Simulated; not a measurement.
## LaYCl2 (model structure): convergence and level of theory in optics

Settings are changed, step by step, from a base run on LaYCl2 (model structure). The cell was made here by substitution or stacking, whether or not such a phase is known.

Calculated with an electronic-structure code; DFT, PBE, plane-wave PAW, default files, scalar-relativistic, independent-particle optical response without local fields.

## (1) Starting point

The cell holds 4 atoms: 1 La, 1 Y and 2 Cl. Cell: a = 3.851 Å, b = 3.851 Å, c = 36.420 Å, α = 90.0°, β = 90.0°, γ = 60.0°. The Y of the upper face replaced by La in a single layer of YCl. Vacuum lies along c. The height across the vacuum is the one that the program set for its solve, not the one typed.

## (2) Relaxation

Spectra hang on bond lengths, so the cell is first brought to its minimum.

This step: DFT, PBE, plane-wave PAW, default files, scalar-relativistic, relaxation.

Input file input.yaml:

```yaml
crystal:
  lattice:
    - [3.85060512, 0.0, 0.0]
    - [1.92530256, 3.33472185, 0.0]
    - [0.0, 0.0, 22.149085]
  atoms:
    - { symbol: La, position: [0.33333333, 0.33333333, 0.56397192] }
    - { symbol: "Y", position: [0.66666667, 0.66666667, 0.43602808] }
    - { symbol: Cl, position: [0.0, 0.0, 0.35755208] }
    - { symbol: Cl, position: [0.0, 0.0, 0.64244792] }
  periodic: [true, true, false]
kpoints:
  mp_grid: { grid: [8, 8, 1] }
scf:
  occupations: { method: fermi_dirac, width: 0.05 }
hamiltonian:
  xc: pbe
  pseudopotentials: { kind: paw }
output:
  forces: true
  stress: true
relax:
  f_tol: 0.02
  max_steps: 50
  cell: {}
```

On the command line:

```
> dft run input.yaml --threads 4 --pin off --max-ram 8192MiB --backend cpu --events-out ev --progress --plain --runs-dir out
```

Numbers of over 12 decimals in the logs are rounded to 6 here.

The log of the run:

```text
[...]
cell:  # Å, volume = 470.8181 Å³
    - [3.863573, 0, 0]
    - [1.931786, 3.345952, 0]
    - [0, 0, 36.420364]
  atoms:
    - { symbol: La, position: [0.333333, 0.333333, 0.344279] }
    - { symbol: Y, position: [0.666667, 0.666667, 0.261514] }
    - { symbol: Cl, position: [-3.000475996197973e-18, 0, 0.214588] }
    - { symbol: Cl, position: [5.475870959477886e-18, 0, 0.395920] }
[key lines of the parts left out:]
SCF converged after 8 iterations
Free energy (F): -12263.485580 eV
Fermi energy:    -4.658166 eV
P = ½ c Tr σ = 0.0231 N/m
```

Run time: 16 s. Hardware: 4 threads of Arm Neoverse V2, shared host; peak memory 0.73 GiB.

With the open boundary the program solves in a cell lengthened to 36.4 Å along the normal; volumes below are of that cell.

Step by step:

```
step  energy less that of the first step (eV)  largest force component (eV/Å)  volume (Å³)
   1                                   0.0000                          0.8889       467.66
   2                                  -0.0961                          0.3867       473.19
   3                                  -0.1082                          0.0966       471.01
   4                                  -0.1089                          0.0047       470.35
   5                                  -0.1090                          0.0016       470.82
  6*                                  -0.1090                          0.0016       470.82
```

Relaxation steps marked * repeat the geometry before them on a plane-wave basis chosen anew for their cell, so energy and pressure can jump there.

Forces are held to the 6 operations that the run works with; a distortion that breaks them can't arise in this run.

```csv
cell as run,before,after,change
a (Å),3.851,3.864,+0.3 %
b (Å),3.851,3.864,+0.3 %
```

The atoms that moved most (Å, along periodic axes as changes of fractional coordinates times the final cell, across vacuum about the mean position):

```csv
atom,dx,dy,dz,length
Cl4,0.000,0.000,0.190,0.190
Y2,0.000,0.000,-0.133,0.133
Cl3,0.000,0.000,-0.104,0.104
La1,0.000,0.000,0.047,0.047
```

Final coordinates:

```cif
data_structure
_symmetry_space_group_name_H-M 'P 1'
_symmetry_Int_Tables_number 1
_cell_length_a 3.8636
_cell_length_b 3.8636
_cell_length_c 36.4204
_cell_angle_alpha 90.000
_cell_angle_beta 90.000
_cell_angle_gamma 60.000
_cell_volume 470.82
loop_
_atom_site_label
_atom_site_type_symbol
_atom_site_fract_x
_atom_site_fract_y
_atom_site_fract_z
_atom_site_occupancy
La1 La 0.33333 0.33333 0.34428 1
Y2 Y 0.66667 0.66667 0.26151 1
Cl3 Cl 0.00000 0.00000 0.21459 1
Cl4 Cl 0.00000 0.00000 0.39592 1
```

The relaxation ends with a largest force component of 0.0016 eV/Å.

## (3) Spectrum

The spectrum is a sum over vertical transitions between filled and empty bands at the fixed density, so many empty bands are needed.

This step: DFT, PBE, plane-wave PAW, default files, scalar-relativistic, independent-particle optical response without local fields.

Input file input.yaml:

```yaml
crystal:
  lattice:
    - [3.8635729302, 0.0, 0.0]
    - [1.9317864651, 3.3459523069, 0.0]
    - [0.0, 0.0, 36.4203643526]
  atoms:
    - { symbol: La, position: [0.3333333333, 0.3333333333, 0.3442793952] }
    - { symbol: "Y", position: [0.6666666667, 0.6666666667, 0.2615143923] }
    - { symbol: Cl, position: [0.0, 0.0, 0.2145883365] }
    - { symbol: Cl, position: [0.0, 0.0, 0.3959200957] }
  periodic: [true, true, false]
kpoints:
  mp_grid: { grid: [11, 11, 1] }
scf:
  occupations: { method: fermi_dirac, width: 0.05 }
hamiltonian:
  xc: pbe
  pseudopotentials: { kind: paw }
output:
  optics:
    e_range: [0, 10]
    de: 0.05
    sigma: 0.05
    drude_damping: 0.05
    nscf_kmesh: { grid: [18, 18, 1] }
    bands: { spectra_wanted_up_to: 10 }
```

The log of the run:

```text
[...]
Crystal: 4 atoms, lattice volume = 470.818 Å³
Basis set: ecut = 420 eV, 9253 PW (Γ)
Bands: 22, of which v1, the nominal top of the filled ones, is band 18 counted from 1 (17 counted from 0)
[...]
k-points: 16 of 121 (time reversal used)
[...]
SCF 1 converged in 14 iterations: F = -12263.485424 eV  dr2 = 5.78e-12
[...]
SCF converged after 14 iterations
Free energy (F): -12263.485424 eV
[...]
Fermi energy:    -4.656848 eV
[...]
(head of the table of spectra)
# intraband_term = drude
# n_periodic_directions = 2
# eps1_interband_at_0(xx yy zz xy xz yz) = 64.857753 64.857753 5.770655 0.000000 0.000000 -0.000000
# eps1_interband_at_0_completed(xx yy zz) = 64.870549 64.870549 5.783102
# k_sum = mesh_cells
# eps2_relative_error = 0.0012
# drude_weight_relative_error = 0.0090
# eps1_interband_at_0_relative_error = 0.0043
# f_sum_interband_n_eff(xx yy zz) = 29.225367 29.225367 29.434032
# f_sum_interband_n_eff_momentum_only(xx yy zz) = 33.294764 33.294764 33.555042
# fermi_ev = -4.656568
# fermi_mp_grid = 18 18 1
# fermi_mp_shift = 0 0 0
# occupation_method = fermi_dirac
# smearing_width_ev = 5e-2
# drude_damping_ev = 5e-2
# drude_plasma_energy_squared_ev2(xx yy zz xy xz yz) = 0.441819 0.441819 0.000000 0.000000 0.000000 0.000000
# drude_plasma_energy_ev(xx yy zz) = 0.664694 0.664694 0.000000
# f_sum_intraband_n_eff(xx yy zz) = 0.150863 0.150863 0.000000
# f_sum_n_eff(xx yy zz) = 29.376230 29.376230 29.434032 of n_electrons = 36.000000
```

Elapsed: 2.3 min, on 4 threads; peak memory 2.2 GiB.

Read-outs, printed or worked out from the files:

- strongest absorbance peak: 8.841 eV
- peak absorbance: 14.53 %
- bands summed: 73
- spectra valid up to: 14.09 eV
- program's estimate of the k-sum error in Im epsilon: 0.12 %
- electrons in the f-sum: 29.38

The absorbance of the free sheet, E ∥ x or y has structure finer than the step of the table below, so its rows give means over 0.25 eV, whole bins alone (the curve runs from 0.3 to 10 eV). Peaks (eV: height): 3.000: 13.0, 3.250: 11.2, 4.900: 13.0, 5.200: 11.7, 5.450: 12.4, 5.700: 13.7, 8.850: 14.5.

Table of absorbance of the free sheet, E ∥ x or y by photon energy; means over each step:

photon energy (eV), absorbance of the free sheet, E ∥ x or y (%) and a bar:
```
     0.50        6.2 #############
     0.75        1.7 #
     1.00        1.1 
     1.25        3.4 ######
     1.50        6.5 ##############
     1.75        4.3 ########
     2.00        4.1 ########
     2.25        3.1 #####
     2.50        7.1 ###############
     2.75        7.8 #################
     3.00       10.6 ########################
     3.25        9.4 #####################
     3.50        4.3 ########
     3.75        4.3 ########
     4.00        3.7 ######
     4.25        4.8 #########
     4.50        8.2 ##################
     4.75        9.8 ######################
     5.00       10.5 #######################
     5.25        9.9 ######################
     5.50       10.8 ########################
     5.75       11.3 #########################
     6.00        8.6 ###################
     6.25        7.2 ###############
     6.50        7.0 ###############
     6.75        6.8 ##############
     7.00        7.6 ################
     7.25        8.1 #################
     7.50        8.4 ##################
     7.75        9.9 ######################
     8.00       10.0 ######################
     8.25       10.9 ########################
     8.50       10.3 #######################
     8.75       13.1 ##############################
     9.00       11.3 #########################
     9.25        9.1 ####################
     9.50        8.8 ###################
     9.75        7.2 ###############
```

## (4) Functional LDA

The cell stays as it is, so only the potential changes with the functional.

This step: DFT, LDA, plane-wave PAW, default files, scalar-relativistic, independent-particle optical response without local fields.

Changes to input.yaml since step 3:

```diff
@@ -16,3 +16,3 @@
 hamiltonian:
-  xc: pbe
+  xc: lda
   pseudopotentials: { kind: paw }
```

The log of the run:

```text
[...]
Crystal: 4 atoms, lattice volume = 470.818 Å³
Basis set: ecut = 420 eV, 9253 PW (Γ)
Bands: 22, of which v1, the nominal top of the filled ones, is band 18 counted from 1 (17 counted from 0)
[...]
k-points: 16 of 121 (time reversal used)
[...]
SCF 1 converged in 14 iterations: F = -11915.293909 eV  dr2 = 3.97e-12
[...]
SCF converged after 14 iterations
Free energy (F): -11915.293909 eV
[...]
Fermi energy:    -4.887040 eV
[...]
(head of the table of spectra)
# intraband_term = drude
# n_periodic_directions = 2
[...]
# eps1_interband_at_0_completed(xx yy zz) = 67.327640 67.327640 5.956559
# k_sum = mesh_cells
# eps2_relative_error = 0.0013
# drude_weight_relative_error = 0.0092
# eps1_interband_at_0_relative_error = 0.0046
# f_sum_interband_n_eff(xx yy zz) = 29.170442 29.170442 29.404569
# f_sum_interband_n_eff_momentum_only(xx yy zz) = 33.428314 33.428314 33.719267
# fermi_ev = -4.886900
# fermi_mp_grid = 18 18 1
# fermi_mp_shift = 0 0 0
# occupation_method = fermi_dirac
# smearing_width_ev = 5e-2
# drude_damping_ev = 5e-2
[...]
# drude_plasma_energy_ev(xx yy zz) = 0.672063 0.672063 0.000000
# f_sum_intraband_n_eff(xx yy zz) = 0.154227 0.154227 0.000000
# f_sum_n_eff(xx yy zz) = 29.324668 29.324668 29.404569 of n_electrons = 36.000000
```

The job ended after 2.3 min (4 threads; peak memory 2.2 GiB).

Read-outs, printed or worked out from the files:

- strongest absorbance peak: 8.719 eV
- peak absorbance: 14.46 %
- bands summed: 72
- spectra valid up to: 13.94 eV
- program's estimate of the k-sum error in Im epsilon: 0.13 %
- electrons in the f-sum: 29.32

The absorbance of the free sheet has structure finer than the step of the table below, so its rows give means over 0.25 eV, whole bins alone (the curve runs from 0.3 to 10 eV). Peaks (eV: height): base run 3.000: 13.0, 3.250: 11.2, 4.900: 13.0, 5.200: 11.7, 5.450: 12.4, 5.700: 13.7, 8.850: 14.5; functional LDA 2.900: 13.3, 4.800: 12.9, 5.100: 12.4, 5.400: 11.9, 5.600: 14.0, 8.100: 12.3, 8.700: 14.4.

The runs together. Absorbance of the free sheet against photon energy; means over each step:

```csv
photon energy (eV),base run (%),functional LDA (%)
0.50,6.15,6.45
0.75,1.69,1.70
1.00,1.13,1.66
1.25,3.39,3.90
1.50,6.53,7.06
1.75,4.26,3.29
2.00,4.13,3.95
2.25,3.09,3.06
2.50,7.06,8.11
2.75,7.77,8.02
3.00,10.6,10.9
3.25,9.35,8.87
3.50,4.27,4.10
3.75,4.25,4.15
4.00,3.71,3.84
4.25,4.79,5.01
4.50,8.22,9.35
4.75,9.80,12.0
5.00,10.5,9.92
5.25,9.87,10.6
5.50,10.8,11.7
5.75,11.3,10.4
6.00,8.60,8.17
6.25,7.24,7.48
6.50,7.02,6.92
6.75,6.82,7.33
7.00,7.60,8.37
7.25,8.07,8.58
7.50,8.35,9.82
7.75,9.86,9.78
8.00,9.98,11.1
8.25,10.9,10.8
8.50,10.3,11.2
8.75,13.1,13.1
9.00,11.3,9.78
9.25,9.06,9.33
9.50,8.81,7.99
9.75,7.15,7.51
```

The strongest peak goes from 8.84 to 8.72 eV, at about the same cost.

## (5) Sum at the mesh points, 18×18×1

Without k·p interpolation the sum runs over the mesh points alone, as most programs do it; it is cheaper and noisier.

This step: DFT, PBE, plane-wave PAW, default files, scalar-relativistic, independent-particle optical response without local fields.

Changes to input.yaml since step 4:

```diff
@@ -16,3 +16,3 @@
 hamiltonian:
-  xc: lda
+  xc: pbe
   pseudopotentials: { kind: paw }
@@ -25,2 +25,3 @@
     nscf_kmesh: { grid: [18, 18, 1] }
+    kdotp_interpolation: "off"
     bands: { spectra_wanted_up_to: 10 }
```

The log of the run:

```text
[...]
Crystal: 4 atoms, lattice volume = 470.818 Å³
Basis set: ecut = 420 eV, 9253 PW (Γ)
Bands: 22, of which v1, the nominal top of the filled ones, is band 18 counted from 1 (17 counted from 0)
[...]
k-points: 16 of 121 (time reversal used)
[...]
SCF 1 converged in 14 iterations: F = -12263.485424 eV  dr2 = 5.78e-12
[...]
SCF converged after 14 iterations
Free energy (F): -12263.485424 eV
[...]
Fermi energy:    -4.656848 eV
[...]
(head of the table of spectra)
# intraband_term = drude
# n_periodic_directions = 2
[...]
# eps1_interband_at_0_completed(xx yy zz) = 102.586825 102.586825 5.710510
# k_sum = mesh_points (output.optics.kdotp_interpolation: off)
# f_sum_interband_n_eff(xx yy zz) = 29.242575 29.242575 29.439792
# f_sum_interband_n_eff_momentum_only(xx yy zz) = 33.303364 33.303364 33.561429
# fermi_ev = -4.656583
# fermi_mp_grid = 18 18 1
# fermi_mp_shift = 0 0 0
# occupation_method = fermi_dirac
# smearing_width_ev = 5e-2
# intraband_participation_number = 161.996301 of 324 mesh points
# intraband_mesh_spread = 0.367863
# drude_damping_ev = 5e-2
[...]
# drude_plasma_energy_ev(xx yy zz) = 0.639208 0.639208 0.000000
# intraband_mesh_error_estimate(xx yy zz lowest highest) = -0.082096 -0.082096 none -0.082096 -0.082096
# f_sum_intraband_n_eff(xx yy zz) = 0.139516 0.139516 0.000000
# f_sum_n_eff(xx yy zz) = 29.382091 29.382091 29.439792 of n_electrons = 36.000000
```

Wall time 65 s (4 threads); peak memory 1.6 GiB.

Numbers from this step:

| Quantity | Value |
| --- | --- |
| bands summed | 73 |
| spectra valid up to | 14.12 eV |
| electrons in the f-sum | 29.38 |

The sum runs over mesh points 0.10 Å⁻¹ apart with no interpolation, so peaks are partly noise of the mesh, and the Drude plasma energy, a sum over the Fermi surface, isn't converged.

The absorbance of the free sheet has structure finer than the step of the table below, so its rows give means over 0.25 eV, whole bins alone (the curve runs from 0.3 to 10 eV). Peaks (eV: height): base run 3.000: 13.0, 3.250: 11.2, 4.900: 13.0, 5.200: 11.7, 5.450: 12.4, 5.700: 13.7, 8.850: 14.5; sum at the mesh points, 18×18×1 2.950: 12.5, 4.900: 13.0, 5.200: 12.3, 5.400: 12.1, 5.650: 12.8, 8.550: 12.8, 8.800: 14.3.

The runs together. The absorbance of the free sheet by photon energy; means over each step:

```
photon energy (eV)  base run (%)  sum at the mesh points, 18×18×1 (%)
              0.50          6.15                                 6.11
              0.75          1.69                                 1.63
              1.00          1.13                                 1.09
              1.25          3.39                                 3.40
              1.50          6.53                                 6.54
              1.75          4.26                                 4.27
              2.00          4.13                                 4.12
              2.25          3.09                                 3.09
              2.50          7.06                                 7.08
              2.75          7.77                                 7.63
              3.00          10.6                                 10.9
              3.25          9.35                                 9.17
              3.50          4.27                                 4.39
              3.75          4.25                                 4.03
              4.00          3.71                                 3.69
              4.25          4.79                                 4.91
              4.50          8.22                                 8.25
              4.75          9.80                                 9.68
              5.00          10.5                                 10.5
              5.25          9.87                                 9.87
              5.50          10.8                                 10.9
              5.75          11.3                                 11.1
              6.00          8.60                                 8.70
              6.25          7.24                                 7.17
              6.50          7.02                                 7.02
              6.75          6.82                                 6.85
              7.00          7.60                                 7.58
              7.25          8.07                                 8.23
              7.50          8.35                                 8.23
              7.75          9.86                                 9.72
              8.00          9.98                                 9.96
              8.25          10.9                                 11.0
              8.50          10.3                                 10.5
              8.75          13.1                                 12.5
              9.00          11.3                                 11.4
              9.25          9.06                                 9.31
              9.50          8.81                                 8.58
              9.75          7.15                                 7.12
```

## (6) Another setting tried

In this try the input is made faulty on purpose, to show what that does.

Changes to input.yaml since step 5:

```diff
@@ -15,2 +15,3 @@
   occupations: { method: fermi_dirac, width: 0.05 }
+  max_iter: 60
 hamiltonian:
@@ -25,3 +26,3 @@
     nscf_kmesh: { grid: [18, 18, 1] }
-    kdotp_interpolation: "off"
     bands: { spectra_wanted_up_to: 10 }
+    scheme: cold
```

The log of the run:

```text
Error: YAML parse error: error: line 28 column 13: output.optics.scheme: cold is refused: its kernel is skewed, so a line and its antiresonant partner do not cancel as a pair of levels closes, which can overweight such pairs tenfold and more. Type one of fermi_dirac, gaussian, methfessel_paxton (the default is gaussian). cold is still served as scf.occupations.method
  --> <input>:28:13
   |
26 |     nscf_kmesh: { grid: [18, 18, 1] }
27 |     bands: { spectra_wanted_up_to: 10 }
28 |     scheme: cold
```

It took 0.02 s on 4 threads; peak memory 0.023 GiB.

The run ended with an error.

The fault put into the input: cold smearing asked as the line shape (output.optics.scheme = "cold").

The base run's input doesn't have this fault.

(Continued in part 2 of 2.)

[Logs are printed without paths, hosts, clocks, repeated set-up lines and the standing remarks that a program may print on its own settings, such as how far it seeks lower states.]

[Hosts, paths, dates, database ids (printed as entryN), source tags and the programs' standing remarks are cut or masked in the printed files.]
